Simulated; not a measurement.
## V_O (site 1) in CaV2O6 (C2/m), charge 0

One charge state (0) of a antisite in CaV2O6 (C2/m), run in a cell of 108 host atoms with 1 O taken out and 1 V put in.

Calculated with an electronic-structure code; plane-wave PAW DFT, PBEsol and HSE06; relaxation and single points of a defect supercell.

In doubt: warnings of the run leave room for a lower electronic state, so energies may not be the lowest and differences between runs may mislead.

**1. Starting point**

The cell holds 108 atoms: 12 Ca, 25 V and 71 O. Cell: a = 10.850 Å, b = 11.018 Å, c = 14.332 Å, α = 101.4°, β = 90.0°, γ = 109.2°. It derives from CaV2O6 (space group C2/m). Nearest the centre at fractional (0.457, 0.371, 0.432): V44 at 0.00 Å, V39 at 1.68 Å, Ca100 at 2.34 Å, Ca64 at 2.34 Å, O41 at 2.68 Å, O5 at 2.68 Å, O45 at 2.69 Å, O69 at 2.96 Å.

The host's dielectric constants go in as inputs: principal values (3.38, 3.74, 4.53) for the electrons alone, principal values (7.44, 9.29, 17.15) with the ions, computed on the host (DFPT, PBEsol).

The cell's shortest repeat is 10.8 Å.

The run is spin-polarised, with the moment locked to 1 μB.

**2. Geometry, PBEsol**

Each atom starts 0.03 Å or so off its site in a random direction. Forces are taken at the zone centre alone. The electron count is odd, so at least one spin is unpaired; this run locks the moment at 1 μB.

A first try with fixed occupations did not converge (330 cycles in all, 21 s). This run has a Fermi–Dirac width of 0.01 eV.

Contents of q0_M1.relax_smeared/input.yaml:

```yaml
crystal:
  lattice:
    - [0.0, -3.61655484, 0.0]
    - [-5.20269875, 1.80827742, -0.10882952]
    - [1.64344372, 0.0, -6.97519476]
  atoms:
    - { symbol: Ca, position: [0.0, 0.0, 0.0] }
    - { symbol: V, position: [0.754518, 0.509037, 0.325233] }
    - { symbol: V, position: [0.245482, 0.490963, 0.674767] }
    - { symbol: O, position: [0.240474, 0.480947, 0.396347] }
    - { symbol: O, position: [0.759526, 0.519053, 0.603653] }
    - { symbol: O, position: [0.628562, 0.257123, 0.135573] }
    - { symbol: O, position: [0.891622, 0.783244, 0.250972] }
    - { symbol: O, position: [0.371438, 0.742877, 0.864427] }
    - { symbol: O, position: [0.108378, 0.216756, 0.749028] }
  supercell: [3, 2, 2]
  defects: [{ substitution: { at: 43, symbol: V } }]
basis:
  ecutwfc: 420
  xc_grid: 2
hamiltonian:
  xc: pbesol
kpoints:
  mp_grid: { grid: [1, 1, 1] }
magnetization:
  spin_polarized: true
  initial_magnetization: 1
  spin_locking: { lock_magnetization: hard }
scf:
  occupations: { method: fermi_dirac, width: 0.01 }
  max_iter: 80
output:
  forces: true
  charged_corrections:
    epsilon: [[3.38, 0.0, 0.03], [0.0, 4.53, 0.0], [0.03, 0.0, 3.74]]
    static_epsilon: [[7.76, 0.0, 0.7], [0.0, 17.15, 0.0], [0.7, 0.0, 8.97]]
    defect_position: [0.45223, 0.356689, 0.438445]
relax:
  f_tol: 0.02
  max_steps: 60
  random_displacement: { amplitude: 0.03, seed: 6410 }
checkpoint:
  write: "../q0_M1.relax_smeared.run"
  compress: false
  write_wavefunctions: true
  write_every: 100000
```

Launch:

```
dft run input.yaml --threads 32 --pin off --max-ram 131891MiB --backend cuda --events-out ev --progress --plain --runs-dir out
```

Numbers of over 12 decimals in the logs are rounded to 6 here.

The log of the run:

```text
[... repeated set-up lines and file paths are left out, and long positions are rounded to six places ...]
Engine: dft, aarch64-unknown-linux-gnu
Pseudopotentials: kind: paw
Pseudopotential: Ca, paw, valence charge 10, recommended cutoff 420 eV (normal), Ca.paw
Pseudopotential: V, paw, valence charge 13, recommended cutoff 420 eV (normal), V.paw
Pseudopotential: O, paw, valence charge 6, recommended cutoff 420 eV (normal), O.paw
Functional definition: PBEsol
  exchange = pbesol_x
  correlation = pbesol_c
device memory: the entry about to start is reckoned to put 7.4 GiB on a device that reports 182.5 GiB free
GPU FFT provider: cuFFT
GPU libraries: cuBLAS 13.8.1, cuFFT 12.4.0, cuSOLVER 12.3.2
GPU matrix products: emulated (plane waves: as basis.precision tells), large ones in fixed point in workspaces of 1.00 GiB
Crystal: 108 atoms, lattice volume = 1582.692 Å³
Basis set: ecut = 420 eV, 30909 PW (Γ), exchange–correlation on 150×150×192 points (8 copies of the dense FFT grid, shifted against one another)
Bands: 544, of which v1, the nominal top of the filled ones, is band 436 counted from 1 (435 counted from 0)
Symmetry: 1 space group operations
k-points: 1
Non-local potential: Ca, projectors of the file, l = 0: 3, l = 1: 2, l = 2: 2
Non-local potential: V, projectors of the file, l = 0: 3, l = 1: 2, l = 2: 3, l = 3: 1
Non-local potential: O, projectors of the file, l = 0: 2, l = 1: 2, l = 2: 1
PAW form: soft (Blöchl's): semilocal exchange-correlation on the pseudo side does not see the compensation charge
PAW frozen core: Ca, regenerated for the run's functional, and the local potential with it (the file was generated under x = pbe(κ = 0.804, μ = 0.219515), c = pbe(β = 0.066725))
PAW frozen core: V, regenerated for the run's functional, and the local potential with it (the file was generated under x = pbe(κ = 0.804, μ = 0.219515), c = pbe(β = 0.066725))
PAW frozen core: O, regenerated for the run's functional, and the local potential with it (the file was generated under x = pbe(κ = 0.804, μ = 0.219515), c = pbe(β = 0.066725))
PAW one-centre angular grid: Ca, 110 points (default); XC on 64 Gauss nodes
PAW one-centre angular grid: V, 590 points (default); XC on 64 Gauss nodes
PAW one-centre angular grid: O, 110 points (default); XC on 64 Gauss nodes
Initial density: superposition of atomic densities (chi_scale 0.1, normalization cell, long waves kept (reshape's long-wave potential 0.76 eV rms))
Starting moments: Σ|m| = 1 μB on 108 of 108 sites
Initial wavefunctions: pseudopotential atomic-orbital guess
GPU buffer pool allocated for 540000 grid points (all kernels)
GPU transforms: local potential and band sums: pruned to the plane-wave sphere, on 75×75×96
Functional: x = pbesol(κ = 0.804, μ = 0.123457), c = pbesol(β = 0.046)
SCF iter   1: F=—  HF=-133673.941371 eV  |Δ(HF+E_count)|=         —  Δρ=8.92e-2 (↑8.80e-2 ↓8.92e-2)  dr2=1.52e3  dr2_m=6.45e-2  M=1.000 μB ∫|m|=1.214 μB  Hψ=5151
preconditioner: auto → Kerker (q_TF=auto, 2.470 Å⁻¹)  [metal: Δε(μ)=0.020 eV  Ē_g=11.036 eV  σ=0.010 eV  W_gap=0.47  n_scr=398 (ndim 8)  ℏωp=23.5 eV  f_vac=0.067  D(μ)=44.81/eV (n_scr^D=308)]
spin=Collinear: Kerker preconditioning applied to the charge; magnetization (m = ρ↑ − ρ↓) channel mixes plain (no charge-response kernel on spin).
SCF iter   2: F=—  HF=-133597.824635 eV  |Δ(HF+E_count)|=    7.61e1  Δρ=3.67e-2 (↑3.58e-2 ↓3.67e-2)  dr2=1.10e2  dr2_m=9.73e-2  M=1.000 μB ∫|m|=1.128 μB  Hψ=2943
SCF iter   3: F=—  HF=-133579.698127 eV  |Δ(HF+E_count)|=    1.81e1  Δρ=2.19e-2 (↑2.03e-2 ↓2.19e-2)  dr2=3.88e1  dr2_m=2.89e-1  M=1.000 μB ∫|m|=1.160 μB  Hψ=2094
SCF iter   4: F=—  HF=-133571.349376 eV  |Δ(HF+E_count)|=    8.35e0  Δρ=1.63e-2 (↑1.63e-2 ↓1.57e-2)  dr2=2.72e1  dr2_m=9.81e-2  M=1.000 μB ∫|m|=1.204 μB  Hψ=2135
SCF iter   5: F=—  HF=-133567.606680 eV  |Δ(HF+E_count)|=    3.74e0  Δρ=8.07e-3 (↑8.07e-3 ↓8.01e-3)  dr2=6.84e0  dr2_m=1.34e-2  M=1.000 μB ∫|m|=1.266 μB  Hψ=2611
SCF iter   6: F=—  HF=-133566.731502 eV  |Δ(HF+E_count)|=   8.75e-1  Δρ=3.89e-3 (↑3.78e-3 ↓3.89e-3)  dr2=1.73e0  dr2_m=6.61e-3  M=1.000 μB ∫|m|=1.382 μB  Hψ=1292
SCF iter   7: F=—  HF=-133566.791028 eV  |Δ(HF+E_count)|=   5.95e-2  Δρ=4.17e-3 (↑4.17e-3 ↓4.16e-3)  dr2=1.50e0  dr2_m=6.52e-3  M=1.000 μB ∫|m|=1.388 μB  Hψ=2500
SCF iter   8: F=—  HF=-133566.727068 eV  |Δ(HF+E_count)|=   6.40e-2  Δρ=1.95e-3 (↑1.92e-3 ↓1.95e-3)  dr2=3.54e-1  dr2_m=2.36e-3  M=1.000 μB ∫|m|=1.441 μB  Hψ=2367
SCF iter   9: F=—  HF=-133566.748944 eV  |Δ(HF+E_count)|=   2.19e-2  Δρ=1.11e-3 (↑1.00e-3 ↓1.11e-3)  dr2=1.03e-1  dr2_m=1.75e-3  M=1.000 μB ∫|m|=1.469 μB  Hψ=1945
SCF iter  10: F=—  HF=-133566.791164 eV  |Δ(HF+E_count)|=   4.22e-2  Δρ=9.51e-4 (↑9.51e-4 ↓7.69e-4)  dr2=5.35e-2  dr2_m=1.71e-3  M=1.000 μB ∫|m|=1.519 μB  Hψ=1803
SCF iter  11: F=—  HF=-133566.798602 eV  |Δ(HF+E_count)|=   7.44e-3  Δρ=4.74e-4 (↑4.63e-4 ↓4.74e-4)  dr2=1.11e-2  dr2_m=1.16e-3  M=1.000 μB ∫|m|=1.539 μB  Hψ=1799
SCF iter  12: F=—  HF=-133566.797464 eV  |Δ(HF+E_count)|=   1.14e-3  Δρ=3.88e-4 (↑3.88e-4 ↓2.92e-4)  dr2=2.65e-3  dr2_m=1.28e-3  M=1.000 μB ∫|m|=1.572 μB  Hψ=1779
SCF iter  13: F=—  HF=-133566.810133 eV  |Δ(HF+E_count)|=   1.27e-2  Δρ=3.18e-4 (↑3.18e-4 ↓3.10e-4)  dr2=2.91e-3  dr2_m=8.43e-4  M=1.000 μB ∫|m|=1.610 μB  Hψ=2602
SCF iter  14: F=—  HF=-133566.813081 eV  |Δ(HF+E_count)|=   2.95e-3  Δρ=4.05e-4 (↑4.05e-4 ↓3.43e-4)  dr2=8.09e-3  dr2_m=5.45e-4  M=1.000 μB ∫|m|=1.662 μB  Hψ=2191
SCF iter  15: F=—  HF=-133566.813541 eV  |Δ(HF+E_count)|=   4.60e-4  Δρ=2.72e-4 (↑2.72e-4 ↓2.42e-4)  dr2=3.80e-3  dr2_m=1.57e-4  M=1.000 μB ∫|m|=1.697 μB  Hψ=2026
SCF iter  16: F=—  HF=-133566.814555 eV  |Δ(HF+E_count)|=   1.01e-3  Δρ=1.26e-4 (↑1.26e-4 ↓9.86e-5)  dr2=7.23e-4  dr2_m=4.27e-5  M=1.000 μB ∫|m|=1.716 μB  Hψ=1929
SCF iter  17: F=—  HF=-133566.814765 eV  |Δ(HF+E_count)|=   2.10e-4  Δρ=1.05e-4 (↑1.02e-4 ↓1.05e-4)  dr2=7.47e-4  dr2_m=1.08e-5  M=1.000 μB ∫|m|=1.720 μB  Hψ=1802
SCF iter  18: F=—  HF=-133566.814814 eV  |Δ(HF+E_count)|=   4.84e-5  Δρ=4.72e-5 (↑4.72e-5 ↓4.32e-5)  dr2=1.18e-4  dr2_m=6.85e-6  M=1.000 μB ∫|m|=1.719 μB  Hψ=1658
SCF iter  19: F=—  HF=-133566.814864 eV  |Δ(HF+E_count)|=   5.01e-5  Δρ=2.86e-5 (↑2.52e-5 ↓2.86e-5)  dr2=4.54e-5  dr2_m=2.68e-6  M=1.000 μB ∫|m|=1.720 μB  Hψ=1639
SCF iter  20: F=—  HF=-133566.814877 eV  |Δ(HF+E_count)|=   1.30e-5  Δρ=1.88e-5 (↑1.88e-5 ↓1.47e-5)  dr2=1.73e-5  dr2_m=1.14e-6  M=1.000 μB ∫|m|=1.723 μB  Hψ=1731
SCF iter  21: F=—  HF=-133566.814881 eV  |Δ(HF+E_count)|=   3.83e-6  Δρ=9.92e-6 (↑9.92e-6 ↓9.39e-6)  dr2=6.37e-6  dr2_m=2.25e-7  M=1.000 μB ∫|m|=1.724 μB  Hψ=2796
[...]
relax step  26: F+E_penalty+E_count = -133577.26775438 eV  Δ(F+E_penalty+E_count) = +8.785e-3 eV  max|allowed force component| = 2.095e-1 eV/Å  Δτ_max = 0.2000 Å  (19 SCF iters, dr2 threshold 1.00e-4 eV, rejected (line search))
relax step  27: F+E_penalty+E_count = -133577.30278277 eV  Δ(F+E_penalty+E_count) = -2.624e-2 eV  max|allowed force component| = 1.091e-1 eV/Å  Δτ_max = 0.0787 Å  (27 SCF iters, accepted)
relax step  28: F+E_penalty+E_count = -133577.30309566 eV  Δ(F+E_penalty+E_count) = -3.129e-4 eV  max|allowed force component| = 8.549e-2 eV/Å  Δτ_max = 0.0277 Å  (21 SCF iters, dr2 threshold 7.44e-7 eV, accepted)
relax step  29: F+E_penalty+E_count = -133577.29605625 eV  Δ(F+E_penalty+E_count) = +7.039e-3 eV  max|allowed force component| = 9.371e-2 eV/Å  Δτ_max = 0.0932 Å  (23 SCF iters, dr2 threshold 4.57e-7 eV, rejected (line search))
SCF iter   1: F=—  HF=-133577.308629 eV  |Δ(HF+E_count)|=         —  Δρ=1.84e-3 (↑1.84e-3 ↓1.17e-3)  dr2=1.36e-1  dr2_m=8.98e-3  M=1.000 μB ∫|m|=5.486 μB  Hψ=3000
SCF iter   2: F=—  HF=-133577.327772 eV  |Δ(HF+E_count)|=   1.91e-2  Δρ=6.64e-3 (↑6.64e-3 ↓1.02e-3)  dr2=1.49e0  dr2_m=1.41e-1  M=1.000 μB ∫|m|=5.634 μB  Hψ=1835
SCF iter   3: F=—  HF=-133577.317121 eV  |Δ(HF+E_count)|=   1.07e-2  Δρ=3.42e-3 (↑3.42e-3 ↓7.74e-4)  dr2=3.89e-1  dr2_m=3.68e-2  M=1.000 μB ∫|m|=5.486 μB  Hψ=1804
SCF iter   4: F=—  HF=-133577.321133 eV  |Δ(HF+E_count)|=   4.01e-3  Δρ=2.58e-3 (↑2.58e-3 ↓6.73e-4)  dr2=2.72e-1  dr2_m=2.05e-2  M=1.000 μB ∫|m|=5.479 μB  Hψ=1369
SCF iter   5: F=—  HF=-133577.309386 eV  |Δ(HF+E_count)|=   1.17e-2  Δρ=1.15e-3 (↑1.15e-3 ↓4.62e-4)  dr2=4.24e-2  dr2_m=4.11e-3  M=1.000 μB ∫|m|=5.497 μB  Hψ=969
SCF iter   6: F=—  HF=-133577.300903 eV  |Δ(HF+E_count)|=   8.48e-3  Δρ=3.53e-4 (↑3.53e-4 ↓2.94e-4)  dr2=4.87e-3  dr2_m=2.92e-4  M=1.000 μB ∫|m|=5.495 μB  Hψ=1576
SCF iter   7: F=—  HF=-133577.300510 eV  |Δ(HF+E_count)|=   3.93e-4  Δρ=2.42e-4 (↑2.42e-4 ↓1.64e-4)  dr2=2.36e-3  dr2_m=1.39e-4  M=1.000 μB ∫|m|=5.502 μB  Hψ=1586
SCF iter   8: F=—  HF=-133577.300447 eV  |Δ(HF+E_count)|=   6.33e-5  Δρ=1.19e-4 (↑1.17e-4 ↓1.19e-4)  dr2=9.23e-4  dr2_m=4.42e-5  M=1.000 μB ∫|m|=5.498 μB  Hψ=1534
SCF iter   9: F=—  HF=-133577.297095 eV  |Δ(HF+E_count)|=   3.35e-3  Δρ=9.88e-5 (↑9.88e-5 ↓7.18e-5)  dr2=3.72e-4  dr2_m=3.44e-5  M=1.000 μB ∫|m|=5.498 μB  Hψ=1349
SCF iter  10: F=—  HF=-133577.297091 eV  |Δ(HF+E_count)|=   3.97e-6  Δρ=1.12e-4 (↑1.12e-4 ↓6.71e-5)  dr2=5.52e-4  dr2_m=4.34e-5  M=1.000 μB ∫|m|=5.499 μB  Hψ=1564
SCF iter  11: F=—  HF=-133577.297129 eV  |Δ(HF+E_count)|=   3.80e-5  Δρ=1.40e-4 (↑1.40e-4 ↓3.40e-5)  dr2=6.47e-4  dr2_m=6.19e-5  M=1.000 μB ∫|m|=5.499 μB  Hψ=1538
SCF iter  12: F=—  HF=-133577.297087 eV  |Δ(HF+E_count)|=   4.29e-5  Δρ=2.04e-5 (↑2.04e-5 ↓1.93e-5)  dr2=1.81e-5  dr2_m=1.06e-6  M=1.000 μB ∫|m|=5.498 μB  Hψ=920
SCF iter  13: F=—  HF=-133577.305689 eV  |Δ(HF+E_count)|=   8.60e-3  Δρ=2.68e-5 (↑2.68e-5 ↓1.41e-5)  dr2=3.07e-5  dr2_m=2.08e-6  M=1.000 μB ∫|m|=5.498 μB  Hψ=1734
SCF iter  14: F=—  HF=-133577.305692 eV  |Δ(HF+E_count)|=   3.14e-6  Δρ=4.08e-5 (↑4.08e-5 ↓1.11e-5)  dr2=6.23e-5  dr2_m=4.90e-6  M=1.000 μB ∫|m|=5.498 μB  Hψ=1666
SCF iter  15: F=—  HF=-133577.305694 eV  |Δ(HF+E_count)|=   2.48e-6  Δρ=3.61e-5 (↑3.61e-5 ↓1.05e-5)  dr2=5.58e-5  dr2_m=3.48e-6  M=1.000 μB ∫|m|=5.498 μB  Hψ=1741
SCF iter  16: F=—  HF=-133577.305694 eV  |Δ(HF+E_count)|=   2.02e-7  Δρ=1.27e-5 (↑1.27e-5 ↓5.34e-6)  dr2=6.00e-6  dr2_m=4.67e-7  M=1.000 μB ∫|m|=5.498 μB  Hψ=1534
SCF iter  17: F=—  HF=-133577.305695 eV  |Δ(HF+E_count)|=   6.21e-7  Δρ=4.83e-6 (↑4.83e-6 ↓4.15e-6)  dr2=1.21e-6  dr2_m=6.25e-8  M=1.000 μB ∫|m|=5.497 μB  Hψ=1564
SCF iter  18: F=—  HF=-133577.305695 eV  |Δ(HF+E_count)|=   5.78e-7  Δρ=4.85e-6 (↑3.70e-6 ↓4.85e-6)  dr2=1.19e-6  dr2_m=7.79e-8  M=1.000 μB ∫|m|=5.497 μB  Hψ=1564
SCF iter  19: F=—  HF=-133577.305695 eV  |Δ(HF+E_count)|=   2.17e-7  Δρ=2.49e-6 (↑2.49e-6 ↓2.28e-6)  dr2=3.55e-7  dr2_m=1.78e-8  M=1.000 μB ∫|m|=5.497 μB  Hψ=1349
SCF iter  20: F=—  HF=-133577.305696 eV  |Δ(HF+E_count)|=   1.56e-7  Δρ=9.24e-6 (↑9.24e-6 ↓2.74e-6)  dr2=3.19e-6  dr2_m=2.79e-7  M=1.000 μB ∫|m|=5.497 μB  Hψ=1571  recentre
SCF iter  21: F=—  HF=-133577.305696 eV  |Δ(HF+E_count)|=   2.94e-8  Δρ=4.67e-6 (↑4.67e-6 ↓1.20e-6)  dr2=7.99e-7  dr2_m=6.83e-8  M=1.000 μB ∫|m|=5.497 μB  Hψ=1622
SCF iter  22: F=—  HF=-133577.305696 eV  |Δ(HF+E_count)|=   3.51e-8  Δρ=2.11e-6 (↑2.11e-6 ↓1.04e-6)  dr2=1.99e-7  dr2_m=1.15e-8  M=1.000 μB ∫|m|=5.497 μB  Hψ=1534
SCF iter  23: F=-133577.305696 eV  HF=-133577.305696 eV  |Δ(HF+E_count)|=   2.17e-8  Δρ=1.44e-6 (↑1.44e-6 ↓7.09e-7)  dr2=7.81e-8  dr2_m=6.67e-9  M=1.000 μB ∫|m|=5.497 μB  Hψ=2630
SCF 30 converged in 23 iterations: F = -133577.305696 eV  dr2 = 7.81e-8
relax step  30: F+E_penalty+E_count = -133577.30569560 eV  Δ(F+E_penalty+E_count) = -2.600e-3 eV  max|allowed force component| = 1.836e-2 eV/Å  Δτ_max = 0.0145 Å  (23 SCF iters, accepted)
NSCF: frozen V_eff on 1 k-points
the band table was solved once a step of the walk had ended and its energy, with any forces and stress, was formed, with the checks that follow a solve (4451 applications of the Hamiltonian). They found nothing against the state; [...]
SCF converged after 23 iterations
Stability checked in part: among states of this total moment the steps that led to this state did not find it unstable. No probe was made; neither looks for a lower state of another moment (fixed_total_moment; see scf.lower_state_search)
Magnetization: 1.0000 μB (436.0000 up, 435.0000 down)
Absolute magnetization: 5.5106 μB (∫|ρ↑−ρ↓|, with the PAW one-centre terms)
Spin contamination: 1.8092 ħ² per cell (⟨S²⟩ above its minimum at these occupations)
Per-site moments (μB) at R_I (Å): [(0.00110562, 0.956671), (0.00520868, 0.668753), (-0.090487, 0.672038), [... 6 left out ...]
Free energy (F): -133577.305696 eV
Harris-Foulkes:  -133577.305696 eV  (|F-HF|=3.99e-8)
Internal energy: -133577.293753 eV  (E = F + TS)
E sigma→0 (E₀):  -133577.299724 eV
Entropy (-TS):   -0.011942 eV (-0.111 meV/atom)
Fermi energy:    6.607987 (↑ 6.610687, ↓ 6.446846) eV
--- Per-component energies (eV) ---
  E_band       = -10852.027853
  E_kinetic    = 24131.215031
  E_local      = -90027.062264  (includes V_loc(G=0)·N_el)
  E_nonlocal   = 2981.234803
  E_hartree    = 36482.216005
  E_xc         = -10020.963539
  E_vxc        = -12775.190611  (∫ρ·V_xc dr)
  E_paw        = -47942.759426  (= ΣΔE_a)
  E_vpaw       = -8126.835698  (= ΣTr[D̂ρ^β])
  E_aug_tail   = 0.179118  (compensation charges beyond the density's cutoff)
  E_ewald      = -49189.026433
  E_core_change = 7.672951  (= ΣΔE_core)
  E_smearing   = -0.011942  (= −TS)
  E_closure    = 0.000000  (closes the sum)
  Σ components = -133577.305696   (vs F -133577.305696, Δ=0.00e0)
--- Forces (eV/Å), atoms counted from 1 ---
  atom   1  Ca     0.00404676    -0.00123702    -0.00131819
  atom   2  V     -0.00766145    -0.00662111    -0.01156147
  [... 2 atoms left out ...]
  atom   5  O      0.00282264    -0.00524566     0.01146114
  [... 1 atom left out ...]
  [... 102 more lines of this table ...]
  max |Σ_I F_I| component: 7.17e-5 eV/Å
--- Band table (eV) ---
  k-point 0 ↑: bands = ["-59.7484", "-59.7450", "-59.7105", "-59.7103", "-59.6854", "-59.6815", "-59.6768", "-59.6685", "-59.6666", [... rest cut ...]
  k-point 0 ↓: bands = ["-59.7403", "-59.6904", "-59.6713", "-59.6500", "-59.6466", "-59.6433", "-59.6424", "-59.6385", "-59.6361", [... rest cut ...]
--- Relaxed structure (30 steps of the walk, 28 accepted, 0 SCFs on fresh bases) ---
  F+E_penalty+E_count = -133577.30569560 eV   max|allowed force component| = 1.836e-2 eV/Å
  atoms:
    - { symbol: Ca, position: [-0.003976, 0.001203, 0.000459] }
    - { symbol: V, position: [0.248834, 0.255368, 0.165862] }
    [... 2 atoms left out ...]
    - { symbol: O, position: [0.257470, 0.277497, 0.310364] }
    [... 1 atom left out ...]
  [... 102 more lines of this table ...]
```

The job ended after 55 s (1 × NVIDIA GB200 with 32 threads of Arm Neoverse V2, shared host; peak memory 2.2 GiB).

The steps of the relaxation (22 of 30):

```
step  energy less that of the first step (eV)  largest force component (eV/Å)
   1                                   0.0000                          8.1412
   2                                  -2.7151                          3.3617
   4                                  -4.9550                          1.8731
   5                                  -5.6418                          1.7746
   7                                  -6.7929                          0.6166
   8                                  -7.0483                          0.4032
   9                                  -7.2296                          1.0344
  11                                  -8.0606                          1.4591
  12                                  -8.5558                          0.7308
  13                                  -8.8794                          0.6466
  15                                  -9.4894                          0.4635
  16                                  -9.6229                          0.5094
  18                                 -10.0143                          0.3730
  19                                 -10.0411                          0.7444
  20                                 -10.0918                          0.6566
  22                                 -10.2148                          0.5787
  23                                 -10.2576                          0.8479
  24                                 -10.4173                          0.7302
  26                                 -10.4529                          0.2095
  27                                 -10.4879                          0.1091
  29                                 -10.4812                          0.0937
  30                                 -10.4908                          0.0184
```

Relaxation steps 26, 29 were tried and not accepted.

The atoms that moved most (Å, from the sites as typed, ahead of the random displacement):

```
 atom      dx      dy      dz  length
  V44   1.432  -1.973  -0.357   2.464
  O45  -0.368  -0.230  -0.676   0.803
  O52   0.146   0.175   0.675   0.712
Ca100  -0.457  -0.108  -0.257   0.535
  O81  -0.073   0.270  -0.228   0.361
 Ca64  -0.178   0.183  -0.169   0.306
 O105  -0.223  -0.193  -0.025   0.296
  O80  -0.077   0.209  -0.184   0.289
```

The largest force component ends at 0.0184 eV/Å, within the tolerance of 0.02 eV/Å. The energy fell by 10.49 eV, counted from the randomly displaced start.

Neighbours of V44 at the end:

```
atom  distance (Å)
 O52         1.908
 O45         1.973
 O81         1.988
 O51         2.024
 O80         2.089
 O41         2.131
 V75         2.385
 V39         2.712
```

[end of part 1 of 2]

[Logs are printed without paths, hosts, clocks, repeated set-up lines and the standing remarks that a program may print on its own settings, such as how far it seeks lower states.]

[Hosts, paths, dates, database ids (printed as entryN), source tags and the programs' standing remarks are cut or masked in the printed files.]

[A defect's name tells the site on which it was built; relaxed atoms can leave that site.]

[For some hosts the program warned that the k-mesh of the response run may be too coarse for force constants and the static dielectric constant; such warnings are not shown here.]
